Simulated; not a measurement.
# ThTi2O6 (C2/m) (216 atoms): cost and accuracy of settings

One fixed geometry of ThTi2O6 (C2/m) (216 atoms) is solved on a ladder of settings. A setting counts as converged where the r.m.s. difference of forces stays under 1 % of the r.m.s. force.

Calculated with an electronic-structure code; Kohn-Sham DFT, PBE, PAW (set soft_2), plane waves.

Most raw output is cut from this account.

**1. The starting structure**

The cell holds 216 atoms: 24 Th, 48 Ti and 144 O. Its edges and angles: a = 19.644 Å, b = 11.472 Å, c = 14.072 Å, α = 90.0°, β = 118.8°, γ = 90.0°. It derives from ThTi2O6 (C2/m), repeated 2×3×2. ThTi2O6, space group C2/m, structure from the Crystallography Open Database, 2 x 3 x 2 conventional cells; every coordinate displaced by a Gaussian of 0.02 Å.

What the set-up can't give: Only the Γ point is sampled in the main run, in a cell whose shortest periodic width is 11 Å. The levels lack spin–orbit coupling, which is large for the heavy elements here.

**2. Plane-wave single point**

The first run fixes the reference, at a cutoff of 420 eV.

input.yaml

```yaml
crystal:
  lattice:
    - [19.644, 0.0, 0.0]
    - [0.0, 11.472, 0.0]
    - [-6.78784, 0.0, 12.32665]
  atoms:
    - { symbol: Th, position: [0.99965, 0.00071, 0.99998] }
    - { symbol: Th, position: [0.24991, 0.16691, 0.00113] }
    - { symbol: Ti, position: [0.40903, 0.00028, 0.19456] }
    - { symbol: Ti, position: [0.08708, 0.00052, 0.30264] }
    - { symbol: Ti, position: [0.16065, 0.166, 0.19379] }
    - { symbol: Ti, position: [0.33874, 0.16674, 0.30226] }
    - { symbol: O, position: [0.39842, 0.16608, 0.20401] }
    - { symbol: O, position: [0.10115, 0.16512, 0.29505] }
    - { symbol: O, position: [0.15227, 0.00145, 0.20637] }
    - { symbol: O, position: [0.35035, 0.00052, 0.29388] }
    - { symbol: O, position: [0.48662, 0.99662, 0.15606] }
    - { symbol: O, position: [0.01193, 0.00066, 0.34052] }
    - { symbol: O, position: [0.23836, 0.16632, 0.15706] }
    - { symbol: O, position: [0.26245, 0.16698, 0.34124] }
    - { symbol: O, position: [0.33114, 0.00044, 0.05921] }
    - { symbol: O, position: [0.17001, 0.99916, 0.44093] }
    - { symbol: O, position: [0.08184, 0.16633, 0.05727] }
    - { symbol: O, position: [0.41791, 0.16404, 0.43975] }
    - { symbol: Th, position: [0.0001, 0.99754, 0.5006] }
    - { symbol: Th, position: [0.2515, 0.16807, 0.49747] }
    - { symbol: Ti, position: [0.407, 0.00041, 0.69369] }
    - { symbol: Ti, position: [0.08988, 0.00121, 0.80346] }
    - { symbol: Ti, position: [0.15985, 0.16728, 0.69746] }
    - { symbol: Ti, position: [0.33859, 0.1673, 0.80348] }
    - { symbol: O, position: [0.39697, 0.1666, 0.70429] }
    - { symbol: O, position: [0.09971, 0.1668, 0.79105] }
    - { symbol: O, position: [0.1475, 0.99667, 0.7039] }
    - { symbol: O, position: [0.35126, 0.9991, 0.79248] }
    - { symbol: O, position: [0.48672, 0.99979, 0.65845] }
    - { symbol: O, position: [0.01177, 0.99851, 0.84112] }
    - { symbol: O, position: [0.23629, 0.16701, 0.65766] }
    - { symbol: O, position: [0.26178, 0.16796, 0.84252] }
    [... 178 atom lines left out ...]
    - { symbol: O, position: [0.73706, 0.83181, 0.65564] }
    - { symbol: O, position: [0.76351, 0.83536, 0.84312] }
    - { symbol: O, position: [0.82849, 0.66277, 0.55943] }
    - { symbol: O, position: [0.67053, 0.66473, 0.94098] }
    - { symbol: O, position: [0.57901, 0.83222, 0.55992] }
    - { symbol: O, position: [0.92033, 0.83527, 0.94043] }
kpoints:
  mp_grid: { grid: [1, 1, 1] }
hamiltonian:
  xc: pbe
scf:
  occupations: { method: fermi_dirac, width: 0.025 }
output:
  forces: true
  stress: true
  populations: true
  dos:
    method: { smearing: { sigma: 0.1 } }
    de: 0.1
    projected: { site_lists: { O: [O], Th: [Th], Ti: [Ti] } }
  eigenvalues: true
  write_density: true
  write_potential: true
  volumetric_format: npy
```

Run with:

```console
dft run input.yaml --threads 6 --pin off --max-ram 102400MiB --backend cuda --events-out ev --progress --plain --runs-dir out
```

The job ended after 7.3 s (1 × NVIDIA H100 80GB HBM3 with 6 threads of AMD EPYC 7R13 (Zen 3), shared host; peak memory 2 GiB; 13 s of CPU time).

That memory is the host's; the program planned up to 9.7 GiB on the GPU.

Numbers from this run:

| Item | Value |
| --- | --- |
| free energy | -519656.6494 eV |
| free energy per atom | -2405.8178 eV/atom |
| SCF cycles | 10 |
| pressure | 4.808 GPa |
| r.m.s. force component | 0.8481 eV/Å |
| longest force | 2.994 eV/Å |
| Fermi energy | 10.1 eV |
| gap (highest filled to lowest empty level) | 3.119 eV |
| spilling of the projection | 0.003117 |

The r.m.s. force component of 0.85 eV/Å and the pressure of 4.8 GPa set the scale for the differences below.

**3. Support functions low**

With localised support functions most steps grow linearly with size, though the diagonalisation grows faster unless the density matrix is cut; this run measures error and cost at this size.

This step: Kohn-Sham DFT, PBE, PAW (set soft_2), localised support functions (low).

input.yaml, the sections that differ from step 2:

```yaml
scf:
  occupations: { method: fermi_dirac, width: 0.025 }
  eigensolver: { kind: { support_functions: { accuracy: low } } }
  max_iter: 150
output:
  forces: true
  stress: true
  populations: true
  dos:
    method: { smearing: { sigma: 0.08 } }
    de: 0.1
    projected: { site_lists: { O: [O], Th: [Th], Ti: [Ti] } }
  eigenvalues: true
# crystal, kpoints, hamiltonian: as in step 2
```

Elapsed: 19 s, on 1 × NVIDIA H100 80GB HBM3 with 6 threads; peak memory 3.3 GiB; 44 s of CPU time.

That memory is the host's; the program planned up to 9.3 GiB on the GPU.

The program notes that the band table was not solved further than the SCF left it and it switched symmetry off.

Keys that differ from the reference: support_functions.accuracy = "low" and scf.max_iter = 150.

Forces differ from the reference by 1.5 meV/Å r.m.s., 0.18 % of their size, well within a tolerance of 1 %; the energy by -5.5 meV/atom and the pressure by -0.023 GPa. It took 19 s and 10 cycles; the reference's time can't be set against it, since the two runs asked for unlike analyses. The two runs also began from different starting densities, which bears on cycles and time.

**4. R2SCAN+rVV10 (500 eV)**

The model changes to r2SCAN+rVV10: the semilocal functional is swapped along with the treatment of dispersion, so the differences belong to both. Besides, the cutoff goes from 420 to 500 eV.

This step: Kohn-Sham DFT, r2SCAN+rVV10, PAW (set soft_2), plane waves.

input.yaml, the sections that differ from step 3:

```yaml
hamiltonian:
  xc: r2scan
  dispersion: rvv10
scf:
  occupations: { method: fermi_dirac, width: 0.025 }
output:
  forces: true
  stress: true
  populations: true
  dos:
    method: { smearing: { sigma: 0.15 } }
    de: 0.1
    projected: { site_lists: { O: [O], Th: [Th], Ti: [Ti] } }
  eigenvalues: true
# crystal, kpoints: as in step 3
```

Elapsed: 16 s, on 1 × NVIDIA H100 80GB HBM3 with 6 threads; peak memory 2.7 GiB; 26 s of CPU time.

That memory is the host's; the program planned up to 12 GiB on the GPU.

Keys that differ from the reference: hamiltonian.dispersion = "rvv10" and hamiltonian.xc = "r2scan".

Forces differ from the reference by 88 meV/Å r.m.s., 10 % of their size; the pressure by -4.6 GPa and the gap by +0.37 eV. It took 16 s and 12 cycles; the reference's time can't be set against it, since the two runs asked for unlike analyses.

**5. Functional HSE06**

HSE06 mixes in a quarter of exact exchange at short range, which counters self-interaction, at a higher cost.

This step: Kohn-Sham DFT, HSE06, PAW (set soft_2), plane waves.

input.yaml, the sections that differ from step 4:

```yaml
hamiltonian:
  xc: hse06
output:
  forces: true
  stress: true
  populations: intrinsic
  dos:
    method: { smearing: { sigma: 0.08 } }
    de: 0.1
    projected: { site_lists: { O: [O], Th: [Th], Ti: [Ti] } }
  eigenvalues: true
# crystal, kpoints, scf: as in step 4
```

Elapsed: 5.6 min, on 1 × NVIDIA H100 80GB HBM3 with 6 threads; peak memory 17 GiB.

That memory is the host's; the program planned up to 13.5 GiB on the GPU.

The program notes that the exchange threshold is loose for the stress and the SCF threshold is loose for the stress.

Forces differ from the reference by 180 meV/Å r.m.s., 21 % of their size; the pressure by -5.4 GPa and the gap by +1.6 eV. It took 5.6 min and 26 cycles; the reference's time can't be set against it, since the two runs asked for unlike analyses.

The run gave:

```
free energy                                      : -519671.8730 eV
free energy per atom                             : -2405.8883 eV/atom
SCF cycles                                       : 26
pressure                                         : -0.6255 GPa
r.m.s. force component                           : 0.8154 eV/Å
longest force                                    : 2.736 eV/Å
Fermi energy                                     : 9.913 eV
gap (highest filled to lowest empty level) : 4.704 eV
```

Length of the force by element and coordination:

| element | coordination | atoms | mean length of the force (eV/Å) | spread | least | most |
| --- | --- | --- | --- | --- | --- | --- |
| O | all | 144 | 1.40 | 0.429 | 0.428 | 2.74 |
| O | 3 | 96 | 1.32 | 0.487 | 0.428 | 2.74 |
| O | 4 | 48 | 1.57 | 0.186 | 1.20 | 2.09 |
| Th | all | 24 | 0.627 | 0.305 | 0.144 | 1.44 |
| Ti | all | 48 | 1.44 | 0.457 | 0.453 | 2.69 |

Intrinsic-atomic-orbital charges by element and coordination:

| element | coordination | atoms | mean charge (e) | spread | least | most |
| --- | --- | --- | --- | --- | --- | --- |
| O | all | 144 | -0.719 | 0.0722 | -0.833 | -0.613 |
| O | 3 | 96 | -0.671 | 0.0332 | -0.726 | -0.613 |
| O | 4 | 48 | -0.813 | 0.0089 | -0.833 | -0.792 |
| Th | all | 24 | 1.35 | 0.0161 | 1.32 | 1.38 |
| Ti | all | 48 | 1.48 | 0.0098 | 1.46 | 1.50 |

States in the cell by windows of 1 eV, zero at the Fermi level; the larger projections on atomic orbitals stand beside the total:

| from (eV) | to (eV) | total | O p | Ti d |
| --- | --- | --- | --- | --- |
| -14 | -8 | 0.0 | 0.0 | 0.0 |
| -8 | -7 | 21.4 | 15.1 | 3.9 |
| -7 | -6 | 183.7 | 130.4 | 30.3 |
| -6 | -5 | 192.2 | 143.0 | 29.9 |
| -5 | -4 | 174.8 | 142.0 | 15.3 |
| -4 | -3 | 189.6 | 168.7 | 7.2 |
| -3 | -2 | 102.4 | 93.7 | 2.1 |
| -2 | 2 | 0.0 | 0.0 | 0.0 |
| 2 | 3 | 70.8 | 5.9 | 60.0 |
| 3 | 4 | 216.3 | 27.6 | 166.9 |

The curve was stored every 0.10 eV, coarse against its broadening of 0.08 eV, so these counts are rough.

Between -26 and -14 eV lie 432 more states.

The stored curve holds about 1296 of the 1728 electrons; the rest, give or take the few that broadening carries across the Fermi level, lie in deeper levels below its range.

The levels nearest the highest filled one (over half full), pooled over k-points and spins:

| level less the highest filled one (eV) | occupation |
| --- | --- |
| -0.0886 | 2 |
| -0.0622 | 2 |
| -0.0481 | 2 |
| -0.0231 | 2 |
| -0.0148 | 2 |
| 0 | 2 |
| 4.70 | 0 |
| 4.72 | 0 |
| 4.76 | 0 |
| 4.78 | 0 |
| 4.83 | 0 |
| 4.85 | 0 |

**6. Functional RPBE**

This functional strengthens the gradient correction of exchange, which tends to weaken binding against PBE.

This step: Kohn-Sham DFT, RPBE, PAW (set soft_2), plane waves.

Changes to input.yaml since step 5:

```diff
@@ -10,3 +10,3 @@
 hamiltonian:
-  xc: hse06
+  xc: rpbe
 scf:
@@ -18,3 +18,3 @@
   dos:
-    method: { smearing: { sigma: 0.08 } }
+    method: { smearing: { sigma: 0.1 } }
     de: 0.1
```

The job ended after 6.9 s (1 × NVIDIA H100 80GB HBM3 with 6 threads; peak memory 2 GiB; 13 s of CPU time).

That memory is the host's; the program planned up to 9.7 GiB on the GPU.

Forces differ from the reference by 52 meV/Å r.m.s., 6.1 % of their size; the pressure by +4.0 GPa and the gap by +0.032 eV.

**7. Cutoff 300 eV**

A lower cutoff means fewer plane waves; the question is what that does to the forces. It goes from 420 to 300 eV.

This step: Kohn-Sham DFT, PBE, PAW (set soft_2), plane waves.

Changes to input.yaml since step 6:

```diff
@@ -10,3 +10,3 @@
 hamiltonian:
-  xc: rpbe
+  xc: pbe
 scf:
@@ -22 +22,3 @@
   eigenvalues: true
+basis:
+  ecutwfc: "300 eV"
```

The job ended after 5.8 s (1 × NVIDIA H100 80GB HBM3 with 6 threads; peak memory 1.6 GiB; 10 s of CPU time).

That memory is the host's; the program planned up to 7.2 GiB on the GPU.

The program notes that the cutoff lies under the one recommended for these potentials.

Forces differ from the reference by 100 meV/Å r.m.s., 12 % of their size, far over a tolerance of 1 %; the energy by +340 meV/atom, the pressure by -0.85 GPa and the gap by -0.016 eV. The setting is coarser than the default on purpose.

**8. Own harder PAW set (930 eV)**

Another set of potentials is tried, to see how much of the result hangs on them. Both sets freeze the same number of core electrons. Besides, the cutoff goes from 420 to 930 eV.

This step: Kohn-Sham DFT, PBE, PAW (dft set), plane waves.

Changes to input.yaml since step 7:

```diff
@@ -11,2 +11,3 @@
   xc: pbe
+  pseudopotentials: { kind: paw, source: dft }
 scf:
@@ -16,3 +17,3 @@
   stress: true
-  populations: intrinsic
+  populations: true
   dos:
@@ -22,3 +23 @@
   eigenvalues: true
-basis:
-  ecutwfc: "300 eV"
```

The job ended after 21 s (1 × NVIDIA H100 80GB HBM3 with 6 threads; peak memory 6.1 GiB; 48 s of CPU time).

That memory is the host's; the program planned up to 26.1 GiB on the GPU.

Keys that differ from the reference: hamiltonian.pseudopotentials.kind = "paw" and hamiltonian.pseudopotentials.source = "dft".

Forces differ from the reference by 4.2 meV/Å r.m.s., 0.49 % of their size; the pressure by +0.053 GPa and the gap by -0.0061 eV. It took 21 s and 16 cycles; the reference's time can't be set against it, since the two runs asked for unlike analyses.

**9. Cutoff 600 eV**

The basis is enlarged, to see how much basis error the reference still holds. It goes from 420 to 600 eV.

This step: Kohn-Sham DFT, PBE, PAW (set soft_2), plane waves.

Changes to input.yaml since step 8:

```diff
@@ -11,3 +11,2 @@
   xc: pbe
-  pseudopotentials: { kind: paw, source: dft }
 scf:
@@ -17,3 +16,3 @@
   stress: true
-  populations: true
+  populations: intrinsic
   dos:
@@ -23 +22,3 @@
   eigenvalues: true
+basis:
+  ecutwfc: "600 eV"
```

Wall time 8.7 s (1 × NVIDIA H100 80GB HBM3 with 6 threads); peak memory 2.7 GiB; 16 s of CPU time.

That memory is the host's; the program planned up to 14.2 GiB on the GPU.

Forces differ from the reference by 1.2 meV/Å r.m.s., 0.14 % of their size, well within a tolerance of 1 %; the energy by -4.4 meV/atom.

**10. K-mesh 2×2×2**

A denser mesh tests the sampling of the Brillouin zone.

Changes to input.yaml since step 9:

```diff
@@ -8,3 +8,3 @@
 kpoints:
-  mp_grid: { grid: [1, 1, 1] }
+  mp_grid: { grid: [2, 2, 2] }
 hamiltonian:
@@ -22,3 +22 @@
   eigenvalues: true
-basis:
-  ecutwfc: "600 eV"
```

Run time: 27 s. Hardware: 1 × NVIDIA H100 80GB HBM3 with 6 threads; peak memory 10 GiB.

That memory is the host's; the program planned up to 60.9 GiB on the GPU.

Forces differ from the reference by 14 meV/Å r.m.s., 1.7 % of their size, over a tolerance of 1 %; the energy by +2.0 meV/atom, the pressure by +0.066 GPa and the gap by -0.031 eV. It took 27 s and 10 cycles; the reference's time can't be set against it, since the two runs asked for unlike analyses. This is the tighter run, so the reference isn't converged in this setting (nor is this run shown to be).

**11. Functional BLYP**

BLYP pairs Becke exchange with LYP correlation, a common choice for molecules and liquids; it tends to underbind solids.

This step: Kohn-Sham DFT, BLYP, PAW (set soft_2), plane waves.

input.yaml, the sections that differ from step 10:

```yaml
kpoints:
  mp_grid: { grid: [1, 1, 1] }
hamiltonian:
  xc: blyp
output:
  forces: true
  stress: true
  populations: true
  dos:
    method: { smearing: { sigma: 0.08 } }
    de: 0.1
    projected: { site_lists: { O: [O], Th: [Th], Ti: [Ti] } }
  eigenvalues: true
# crystal, scf: as in step 10
```

It took 7 s on 1 × NVIDIA H100 80GB HBM3 with 6 threads; peak memory 2 GiB.

That memory is the host's; the program planned up to 9.7 GiB on the GPU.

Forces differ from the reference by 40 meV/Å r.m.s., 4.8 % of their size; the pressure by +5.2 GPa and the gap by -0.0051 eV.

**12. A run with a doubtful setting**

The input is spoilt on purpose; the run shows how that looks.

This step: Kohn-Sham DFT, PBE+U, PAW (set soft_2), plane waves.

input.yaml, the sections that differ from step 11:

```yaml
hamiltonian:
  xc: pbe
  hubbard: { sites: [{ species: Ti, l: g, u_eff: 30.0 }] }
scf:
  occupations: { method: fermi_dirac, width: 0.025 }
  max_iter: 100
output:
  forces: true
# crystal, kpoints: as in step 11
```

It took 0.04 s on 6 threads; peak memory 0.028 GiB.

The run ended with an error.

The program's message: “Error: YAML parse error: error: line 227 column 12: hamiltonian.hubbard: unknown variant `g`, expected one of `s`, `p`, `d`, `f`”

The fault in the input: a U on a shell that isn't there (hamiltonian.hubbard.sites = [{"species": "Ti", "l": "g", "u_eff": 30.0}]). The fix is to take out hamiltonian.hubbard.sites.

**13. Other settings**

Changed here: scf.occupations.method = "methfessel_paxton" and scf.occupations.width = 0.001.

This step: Kohn-Sham DFT, PBE, PAW (set soft_2), plane waves.

input.yaml, the sections that differ from step 12:

```yaml
hamiltonian:
  xc: pbe
scf:
  occupations: { method: methfessel_paxton, width: 0.001 }
output:
  forces: true
  stress: true
  populations: true
  dos:
    method: { smearing: { sigma: 0.1 } }
    de: 0.1
    projected: { site_lists: { O: [O], Th: [Th], Ti: [Ti] } }
  eigenvalues: true
# crystal, kpoints: as in step 12
```

Run time: 6.9 s. Hardware: 1 × NVIDIA H100 80GB HBM3 with 6 threads; peak memory 2 GiB.

That memory is the host's; the program planned up to 9.7 GiB on the GPU.

Forces differ from the reference by 0.004 meV/Å r.m.s., 5.0e-4 % of their size, well within a tolerance of 1 %.

**14. The ladder side by side**

Each row is set against the plane-wave reference (Kohn-Sham DFT, PBE, PAW (set soft_2), plane waves; r.m.s. force component 0.848 eV/Å). Energies are set beside the reference only for runs with its functional, potentials and electron count. The program adds a Pulay correction for the finite basis to its stress, so pressure follows the cutoff otherwise than in a code without one. Times are for 1 × NVIDIA H100 80GB HBM3 with 6 threads of AMD EPYC 7R13 (Zen 3), shared host. The reference's time includes grids, which some other runs skip.

| run | Δ force, r.m.s. (meV/Å) | share of r.m.s. force (%) | Δ energy (meV/atom) | Δ pressure (GPa) | Δ gap (eV) | cycles | time | host memory (GiB) | planned on the GPU (GiB) |
| --- | --- | --- | --- | --- | --- | --- | --- | --- | --- |
| reference | - | - | - | - | - | 10 | 7.3 s | 2.0 | 9.7 |
| support functions low | 1.49 | 0.176 | -5.49 | -0.0226 | -2.0e-4 | 10 | 19 s | 3.3 | 9.3 |
| r2SCAN+rVV10 (500 eV) | 88.0 | 10.4 | - | -4.55 | 0.373 | 12 | 16 s | 2.7 | 12 |
| functional HSE06 | 180 | 21.2 | - | -5.43 | 1.58 | 26 | 5.6 min | 17 | 14 |
| functional RPBE | 51.9 | 6.12 | - | 4.00 | 0.0321 | 11 | 6.9 s | 2.0 | 9.7 |
| cutoff 300 eV | 100 | 11.8 | 340 | -0.849 | -0.016 | 11 | 5.8 s | 1.6 | 7.2 |
| own harder PAW set (930 eV) | 4.15 | 0.489 | - | 0.0526 | -0.0061 | 16 | 21 s | 6.1 | 26 |
| cutoff 600 eV | 1.17 | 0.138 | -4.40 | -0.0171 | -3.0e-4 | 10 | 8.7 s | 2.7 | 14 |
| k-mesh 2×2×2 | 14.3 | 1.68 | 2.01 | 0.0663 | -0.0309 | 10 | 27 s | 10.0 | 61 |
| functional BLYP | 40.3 | 4.75 | - | 5.23 | -0.0051 | 12 | 7 s | 2.0 | 9.7 |
| scf.occupations.method = "methfessel_paxton" and scf.occupations.width = 0.001 | 0.004 | 5.0e-4 | 0 | 0 | 0 | 10 | 6.9 s | 2.0 | 9.7 |

[end of part 1 of 2]

[Logs are printed without paths, hosts, clocks, repeated set-up lines and the standing remarks that a program may print on its own settings, such as how far it seeks lower states.]

[Hosts, paths, dates, database ids (printed as entryN), source tags and the programs' standing remarks are cut or masked in the printed files.]
